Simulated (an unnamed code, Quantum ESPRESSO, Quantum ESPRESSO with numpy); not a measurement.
# KCl: band edges in two programs, part 3 of 4

Aim: do two plane-wave programs agree on the gap, masses and deformation potentials of KCl?

Quantum ESPRESSO 7.5 and the unnamed code; DFT LDA, scalar-relativistic, plane waves, PseudoDojo stringent norm-conserving pseudopotentials (the session's first sound run).

So far, gap on the ground-state mesh (eV): step 2 (ground state, Quantum ESPRESSO) 5.13. Also electron density-of-states mass at 300 K (m_e): step 5 (transport from the interpolated bands, Quantum ESPRESSO) 0.371.

**6. Deformation potentials, Quantum ESPRESSO**

Levels of different cells share no zero. Differences between bands need none; single edges are taken against the potential at the nuclei and a deep semicore band.

Numbers from this step:

```
bulk modulus                            : 29.2 GPa
conduction volume potential             : -4.139 eV, from the deepest semicore band
valence volume potential                : 1.219 eV, from the deepest semicore band
C11                                     : 63.5 GPa
C12                                     : 12 GPa
C44                                     : 11.6 GPa
effective acoustic potentials           : 4.14 eV, electrons, as the scattering model takes them: the volume part, with a shear part where a uniaxial potential or b and d were obtained; below cubic symmetry the r.m.s. over the strain directions that were run, each counted once
volume deformation potential of the gap : -5.358 eV, dE_gap/dlnV
pressure coefficient of the gap         : 183.2 meV/GPa
```

Central differences at +-0.01; hydro per unit volume strain; trig: xy = yz = xz; mean over a degenerate set; potential at the nuclei: smooth potential under a Gaussian of 0.2 Å, mean over atoms; neither reference gives absolute potentials. Deformation, by row:

| strain | band | point | kx (Å⁻¹) | ky (Å⁻¹) | kz (Å⁻¹) | dE/d(strain), from the electrostatic potential at the nuclei (eV) | the same from the deepest semicore band (eV) | lowest branch less the mean (eV) | highest branch less the mean (eV) |
| --- | --- | --- | --- | --- | --- | --- | --- | --- | --- |
| hydro | conduction | Γ | 0 | 0 | 0 | -4.888 | -4.139 | - | - |
| hydro | valence | M | 0 | -0.864 | -0.864 | 0.47 | 1.219 | - | - |
| zz | conduction | Γ | 0 | 0 | 0 | -4.873 | -4.123 | - | - |
| zz | valence | M | 0 | -0.864 | -0.864 | 2.237 | 2.986 | - | - |
| zz | valence | M | -0.864 | -0.864 | 0 | -3.067 | -2.318 | - | - |
| trig | conduction | Γ | 0 | 0 | 0 | 0.034 | 0.033 | - | - |
| trig | valence | M | 0 | -0.864 | -0.864 | -0.001 | -0.002 | - | - |

One per cent more volume, by uniform scaling, moves the gap of 5.13 eV by -54 meV.

**7. Zone-centre phonons and dielectric response, Quantum ESPRESSO**

Polar scattering is set by the two dielectric constants and the longitudinal optical modes, which linear response at the zone centre gives.

This step: DFT LDA, scalar-relativistic, plane waves, PseudoDojo stringent norm-conserving pseudopotentials (Quantum ESPRESSO 7.5).

Input file ph.in:

```
phonons
&inputph
   prefix = 'x'
   outdir = './tmp'
   fildyn = 'g.dyn'
   tr2_ph = 1.0d-16
   epsil = .true.
/
0.000000000 0.000000000 0.000000000
```

Input file scf.in:

```
&control
   calculation = 'scf'
   prefix = 'x'
   outdir = './tmp'
   pseudo_dir = './pseudo'
   tprnfor = .true.
   tstress = .true.
/
&system
   ibrav = 0
   nat = 2
   ntyp = 2
   ecutwfc = 72.0
   occupations = 'fixed'
   nbnd = 10
/
&electrons
   conv_thr = 1.0d-12
   mixing_beta = 0.7
   electron_maxstep = 100
/
ATOMIC_SPECIES
 K      39.0983  K.upf
 Cl     35.4500  Cl.upf
CELL_PARAMETERS angstrom
     3.635377841    0.000000000    0.000000000
     0.000000000    3.635377841    0.000000000
     0.000000000    0.000000000    3.635377841
ATOMIC_POSITIONS crystal
 K      0.000000000   0.000000000   0.000000000
 Cl     0.500000000   0.500000000   0.500000000
K_POINTS automatic
 6 6 6 0 0 0
```

Command:

```sh
> OMP_NUM_THREADS=1 mpirun -n 4 ph.x -nk 4 -in ph.in > ph.out
```

The log of the run:

```text
[banner, memory and clock lines left out]
Program PHONON v.7.5

     ./tmp/x.save/

     IMPORTANT: XC functional enforced from input :
     Exchange-correlation= PW
                           (   1   4   0   0   0   0   0)
     Any further DFT definition will be discarded
     Please, verify this is what you really want

     G-vector sticks info

     Reading collected, re-writing distributed wavefunctions in ./tmp/

     Number and degeneracy of irreps per q-point
       N         xq(1)         xq(2)         xq(3)   N irreps
       1   0.000000000   0.000000000   0.000000000       2
        3   3

     Calculation of q =    0.0000000   0.0000000   0.0000000

     phonons

     bravais-lattice index     =            0
     lattice parameter (alat)  =       6.8699  a.u.
     unit-cell volume          =     324.2241 (a.u.)^3
     number of atoms/cell      =            2
     number of atomic types    =            2
     kinetic-energy cut-off    =      72.0000  Ry
     charge density cut-off    =     288.0000  Ry
     convergence threshold     =      1.0E-16
     beta                      =       0.7000
     number of iterations used =            4
     Exchange-correlation= PW
                           (   1   4   0   0   0   0   0)

     celldm(1)=    6.86987  celldm(2)=    0.00000  celldm(3)=    0.00000
     celldm(4)=    0.00000  celldm(5)=    0.00000  celldm(6)=    0.00000

     crystal axes: (cart. coord. in units of alat)
               a(1) = (  1.0000  0.0000  0.0000 )
               a(2) = (  0.0000  1.0000  0.0000 )
               a(3) = (  0.0000  0.0000  1.0000 )

     reciprocal axes: (cart. coord. in units 2 pi/alat)
               b(1) = (  1.0000  0.0000  0.0000 )
               b(2) = (  0.0000  1.0000  0.0000 )
               b(3) = (  0.0000  0.0000  1.0000 )

     Atoms inside the unit cell:

     Cartesian axes

     site n.  atom      mass           positions (alat units)
        1  K      39.0983   tau(    1) = (    0.00000    0.00000    0.00000  )
        2  Cl     35.4500   tau(    2) = (    0.50000    0.50000    0.50000  )

     Computing dynamical matrix for
                    q = (   0.0000000   0.0000000   0.0000000 )

     49 Sym.Ops. (with q -> -q+G )

     G cutoff =  344.2941  (  26865 G-vectors)     FFT grid: ( 40, 40, 40)
     number of k points=    20
                       cart. coord. in units 2pi/alat
        k(    1) = (   0.0000000   0.0000000   0.0000000), wk =   0.0092593
        k(    2) = (   0.0000000   0.0000000   0.1666667), wk =   0.0555556
        k(    3) = (   0.0000000   0.0000000   0.3333333), wk =   0.0555556
        k(    4) = (   0.0000000   0.0000000  -0.5000000), wk =   0.0277778
        k(    5) = (   0.0000000   0.1666667   0.1666667), wk =   0.1111111
        k(    6) = (   0.0000000   0.1666667   0.3333333), wk =   0.2222222
        k(    7) = (   0.0000000   0.1666667  -0.5000000), wk =   0.1111111
        k(    8) = (   0.0000000   0.3333333   0.3333333), wk =   0.1111111
        k(    9) = (   0.0000000   0.3333333  -0.5000000), wk =   0.1111111
        k(   10) = (   0.0000000  -0.5000000  -0.5000000), wk =   0.0277778
        k(   11) = (   0.1666667   0.1666667   0.1666667), wk =   0.0740741
        k(   12) = (   0.1666667   0.1666667   0.3333333), wk =   0.2222222
        k(   13) = (   0.1666667   0.1666667  -0.5000000), wk =   0.1111111
        k(   14) = (   0.1666667   0.3333333   0.3333333), wk =   0.2222222
        k(   15) = (   0.1666667   0.3333333  -0.5000000), wk =   0.2222222
        k(   16) = (   0.1666667  -0.5000000  -0.5000000), wk =   0.0555556
        k(   17) = (   0.3333333   0.3333333   0.3333333), wk =   0.0740741
        k(   18) = (   0.3333333   0.3333333  -0.5000000), wk =   0.1111111
        k(   19) = (   0.3333333  -0.5000000  -0.5000000), wk =   0.0555556
        k(   20) = (  -0.5000000  -0.5000000  -0.5000000), wk =   0.0092593

     PseudoPot. # 1 for K  read from file:
     ./pseudo/K.upf
     Pseudo is Norm-conserving + core correction, Zval =  9.0
     Using radial grid of 2170 points,  6 beta functions with:
                l(1) =   0
                l(2) =   0
                l(3) =   1
                l(4) =   1
                l(5) =   2
                l(6) =   2

     PseudoPot. # 2 for Cl read from file:
     ./pseudo/Cl.upf
     Pseudo is Norm-conserving + core correction, Zval =  7.0
     Using radial grid of 1016 points,  6 beta functions with:
                l(1) =   0
                l(2) =   0
                l(3) =   1
                l(4) =   1
                l(5) =   2
                l(6) =   2

     Mode symmetry, O_h (m-3m)  point group:

     Electric field:
     Dielectric constant
     Born effective charges as d Force / d E

     Atomic displacements:
     There are    2 irreducible representations

     Representation     1      3 modes -  To be done

     Representation     2      3 modes -  To be done

     Alpha used in Ewald sum =   2.8000

     Electric Fields Calculation

      thresh= 1.000E-02 alpha_mix =  0.700 |ddv_scf|^2 =  1.350E-07

      thresh= 3.674E-05 alpha_mix =  0.700 |ddv_scf|^2 =  1.796E-08

      thresh= 1.340E-05 alpha_mix =  0.700 |ddv_scf|^2 =  1.626E-10

      thresh= 1.275E-06 alpha_mix =  0.700 |ddv_scf|^2 =  1.626E-11

      thresh= 4.033E-07 alpha_mix =  0.700 |ddv_scf|^2 =  4.207E-13

      thresh= 6.486E-08 alpha_mix =  0.700 |ddv_scf|^2 =  1.217E-15

      thresh= 3.489E-09 alpha_mix =  0.700 |ddv_scf|^2 =  7.901E-17

     End of electric fields calculation

          Dielectric constant in cartesian axis

          (       2.835246846       0.000000000       0.000000000 )
          (       0.000000000       2.835246846       0.000000000 )
          (       0.000000000       0.000000000       2.835246846 )

          Effective charges (d Force / dE) in cartesian axis without acoustic sum rule applied (asr)

           atom    1  K     Mean Z*:        1.18504
      Ex  (        1.18504        0.00000        0.00000 )
      Ey  (        0.00000        1.18504        0.00000 )
      Ez  (        0.00000        0.00000        1.18504 )
           atom    2  Cl    Mean Z*:       -1.18882
      Ex  (       -1.18882        0.00000        0.00000 )
      Ey  (        0.00000       -1.18882        0.00000 )
      Ez  (        0.00000        0.00000       -1.18882 )

          Effective charges Sum: Mean:       -0.00378
             -0.00378        0.00000        0.00000
              0.00000       -0.00378        0.00000
              0.00000        0.00000       -0.00378

          Effective charges (d Force / dE) in cartesian axis with asr applied:
           atom    1  K     Mean Z*:        1.18693
      E*x (        1.18693        0.00000        0.00000 )
      E*y (        0.00000        1.18693        0.00000 )
      E*z (        0.00000        0.00000        1.18693 )
           atom    2  Cl    Mean Z*:       -1.18693
      E*x (       -1.18693        0.00000        0.00000 )
      E*y (        0.00000       -1.18693        0.00000 )
      E*z (        0.00000        0.00000       -1.18693 )

     Representation #   1 modes #   1   2   3

     Self-consistent Calculation

      thresh= 1.000E-02 alpha_mix =  0.700 |ddv_scf|^2 =  3.870E-07

      thresh= 6.221E-05 alpha_mix =  0.700 |ddv_scf|^2 =  6.817E-08

      thresh= 2.611E-05 alpha_mix =  0.700 |ddv_scf|^2 =  5.997E-10

      thresh= 2.449E-06 alpha_mix =  0.700 |ddv_scf|^2 =  2.790E-11

      thresh= 5.282E-07 alpha_mix =  0.700 |ddv_scf|^2 =  1.080E-12

      thresh= 1.039E-07 alpha_mix =  0.700 |ddv_scf|^2 =  1.853E-15

      thresh= 4.305E-09 alpha_mix =  0.700 |ddv_scf|^2 =  1.047E-16

      thresh= 1.023E-09 alpha_mix =  0.700 |ddv_scf|^2 =  8.843E-20

     End of self-consistent calculation

     Convergence has been achieved

     Representation #   2 modes #   4   5   6

     Self-consistent Calculation

      thresh= 1.000E-02 alpha_mix =  0.700 |ddv_scf|^2 =  8.829E-07

      thresh= 9.396E-05 alpha_mix =  0.700 |ddv_scf|^2 =  1.622E-07

      thresh= 4.027E-05 alpha_mix =  0.700 |ddv_scf|^2 =  1.420E-09

      thresh= 3.768E-06 alpha_mix =  0.700 |ddv_scf|^2 =  5.826E-11

      thresh= 7.633E-07 alpha_mix =  0.700 |ddv_scf|^2 =  9.986E-13

      thresh= 9.993E-08 alpha_mix =  0.700 |ddv_scf|^2 =  1.998E-15

      thresh= 4.470E-09 alpha_mix =  0.700 |ddv_scf|^2 =  9.134E-17

     End of self-consistent calculation

     Convergence has been achieved

     Number of q in the star =    1
     List of q in the star:
          1   0.000000000   0.000000000   0.000000000

          Dielectric constant in cartesian axis

          (       2.835246846       0.000000000       0.000000000 )
          (       0.000000000       2.835246846       0.000000000 )
          (       0.000000000       0.000000000       2.835246846 )

          Effective charges (d Force / dE) in cartesian axis without acoustic sum rule applied (asr)

           atom    1  K     Mean Z*:        1.18504
      Ex  (        1.18504        0.00000        0.00000 )
      Ey  (        0.00000        1.18504        0.00000 )
      Ez  (        0.00000        0.00000        1.18504 )
           atom    2  Cl    Mean Z*:       -1.18882
      Ex  (       -1.18882        0.00000        0.00000 )
      Ey  (        0.00000       -1.18882        0.00000 )
      Ez  (        0.00000        0.00000       -1.18882 )

          Effective charges Sum: Mean:       -0.00378
             -0.00378        0.00000        0.00000
              0.00000       -0.00378        0.00000
              0.00000        0.00000       -0.00378

          Effective charges (d Force / dE) in cartesian axis with asr applied:
           atom    1  K     Mean Z*:        1.18693
      E*x (        1.18693        0.00000        0.00000 )
      E*y (        0.00000        1.18693        0.00000 )
      E*z (        0.00000        0.00000        1.18693 )
           atom    2  Cl    Mean Z*:       -1.18693
      E*x (       -1.18693        0.00000        0.00000 )
      E*y (        0.00000       -1.18693        0.00000 )
      E*z (        0.00000        0.00000       -1.18693 )

     Diagonalizing the dynamical matrix

     q = (    0.000000000   0.000000000   0.000000000 )

 **************************************************************************
     freq (    1) =       0.120759 [THz] =       4.028087 [cm-1]
     freq (    2) =       0.120759 [THz] =       4.028087 [cm-1]
     freq (    3) =       0.120759 [THz] =       4.028087 [cm-1]
     freq (    4) =       4.081979 [THz] =     136.160173 [cm-1]
     freq (    5) =       4.081979 [THz] =     136.160173 [cm-1]
     freq (    6) =       4.081979 [THz] =     136.160173 [cm-1]
 **************************************************************************

     Mode symmetry, O_h (m-3m)  point group:

     freq (   1-   3) =          4.0  [cm-1]   --> T_1u G_15  G_4- I
     freq (   4-   6) =        136.2  [cm-1]   --> T_1u G_15  G_4- I
```

Numbers from this step:

```yaml
gamma_frequencies: 4.03, 4.03, 4.03, 136.2, 136.2, 136.2 cm⁻¹ (negative: imaginary), no sum rule, no LO-TO term
gamma_symmetry: T_1u G_15 G_4- I, T_1u G_15 G_4- I, T_1u G_15 G_4- I, T_1u G_15 G_4- I, T_1u G_15 G_4- I, T_1u G_15 G_4- I
```

ε∞:

```
2.84 0.00 0.00
0.00 2.84 0.00
0.00 0.00 2.84
```

Born charge (rows field, columns displacement), before the sum rule (e), principal values of the symmetric part by kind of site:

| atom | atoms with these values | low | middle | high | mean |
| --- | --- | --- | --- | --- | --- |
| K1 | 1 | 1.19 | 1.19 | 1.19 | 1.19 |
| Cl2 | 1 | -1.19 | -1.19 | -1.19 | -1.19 |

In full for Cl2:

```
-1.19  0.00  0.00
 0.00 -1.19  0.00
 0.00  0.00 -1.19
```

Normalised displacements of the dynamical-matrix file; no sum rule. Modes at Γ, with each element's share of the kinetic energy:

| mode | frequency (cm⁻¹) | symmetry | K % | Cl % |
| --- | --- | --- | --- | --- |
| 1 | 4.0 | T_1u G_15 G_4- I | 52 | 48 |
| 2 | 4.0 | T_1u G_15 G_4- I | 52 | 48 |
| 3 | 4.0 | T_1u G_15 G_4- I | 52 | 48 |
| 4 | 136.2 | T_1u G_15 G_4- I | 48 | 52 |
| 5 | 136.2 | T_1u G_15 G_4- I | 48 | 52 |
| 6 | 136.2 | T_1u G_15 G_4- I | 48 | 52 |

Displacements in mode 4 (136.2 cm⁻¹), the largest set to 1:
```
K1   0.00  0.00 -0.91
Cl2  0.00  0.00  1.00
```

The ε∞ is isotropic, 2.84. Mean Born charge (rows field, columns displacement), before the sum rule: K1 1.19, Cl2 -1.19 e.

**8. Modes, infrared intensities and the static constant, Quantum ESPRESSO**

The dynamical matrix is diagonalised with the sum rule, and the modes' dipoles give the ionic part of the static constant.

Input file dynmat.in:

```
&input
   fildyn = 'g.dyn'
   asr = 'simple'
   fileig = 'dynmat.eig'
   lperm = .true.
/
```

Command:

```sh
> dynmat.x -in dynmat.in > dynmat.out
```

The log of the run:

```text
[banner, memory and clock lines left out]
Program DYNMAT v.7.5

     Reading Dynamical Matrix from file g.dyn
     ...Force constants read
     ...epsilon and Z* read
     A direction for q was not specified:TO-LO splitting will be absent

     Polarizability (A^3 units)
     multiply by 0.620444 for Clausius-Mossotti correction
         7.016706    0.000000    0.000000
         0.000000    7.016706    0.000000
         0.000000    0.000000    7.016706

     IR activities are in (D/A)^2/amu units

# mode   [cm-1]    [THz]      IR
    1     -0.00   -0.0000    0.0000
    2     -0.00   -0.0000    0.0000
    3     -0.00   -0.0000    0.0000
    4    136.10    4.0801    1.7482
    5    136.10    4.0801    1.7482
    6    136.10    4.0801    1.7482

Electronic dielectric permittivity tensor (relative, adimensional)
         2.835247    0.000000    0.000000
         0.000000    2.835247    0.000000
         0.000000    0.000000    2.835247

 ... with zone-center polar mode contributions
         7.024883   -0.000000   -0.000000
        -0.000000    7.024883    0.000000
        -0.000000    0.000000    7.024883
```

This step gave:

```yaml
frequencies: 0, 0, 0, 136.1, 136.1, 136.1 cm⁻¹
```

Unit eigenvectors of the mass-weighted matrix after the sum rule; no LO-TO term. The modes at Γ (shares of kinetic energy by element, %):

| mode | frequency (cm⁻¹) | symmetry | K % | Cl % |
| --- | --- | --- | --- | --- |
| 1 | 0.0 | T_1u G_15 G_4- I | 52 | 48 |
| 2 | 0.0 | T_1u G_15 G_4- I | 52 | 48 |
| 3 | 0.0 | T_1u G_15 G_4- I | 52 | 48 |
| 4 | 136.1 | T_1u G_15 G_4- I | 48 | 52 |
| 5 | 136.1 | T_1u G_15 G_4- I | 48 | 52 |
| 6 | 136.1 | T_1u G_15 G_4- I | 48 | 52 |

Each mode apart, no LO-TO term. Lines of the infrared spectrum (strongest = 100):

| position (cm⁻¹) | lines merged | label | IR intensity, relative |
| --- | --- | --- | --- |
| 136 | 3 | T_1u G_15 G_4- I | 100 |

ε₀ (ions relaxed, fixed cell):

```
7.02 0.00 0.00
0.00 7.02 0.00
0.00 0.00 7.02
```

The highest mode in this list at Γ, 136.1 cm⁻¹, has its largest share on Cl (52 % of the kinetic energy). The strongest infrared line lies at 136 cm⁻¹ (T_1u G_15 G_4- I).

(Continued in part 4 of 4.)

[Launcher and loader lines and one remark on files are left out of these logs.]

[Logs are printed without paths, hosts, clocks, repeated set-up lines and the standing remarks that a program may print on its own settings, such as how far it seeks lower states.]

[Hosts, paths, dates, database ids (printed as entryN), source tags and the programs' standing remarks are cut or masked in the printed files.]
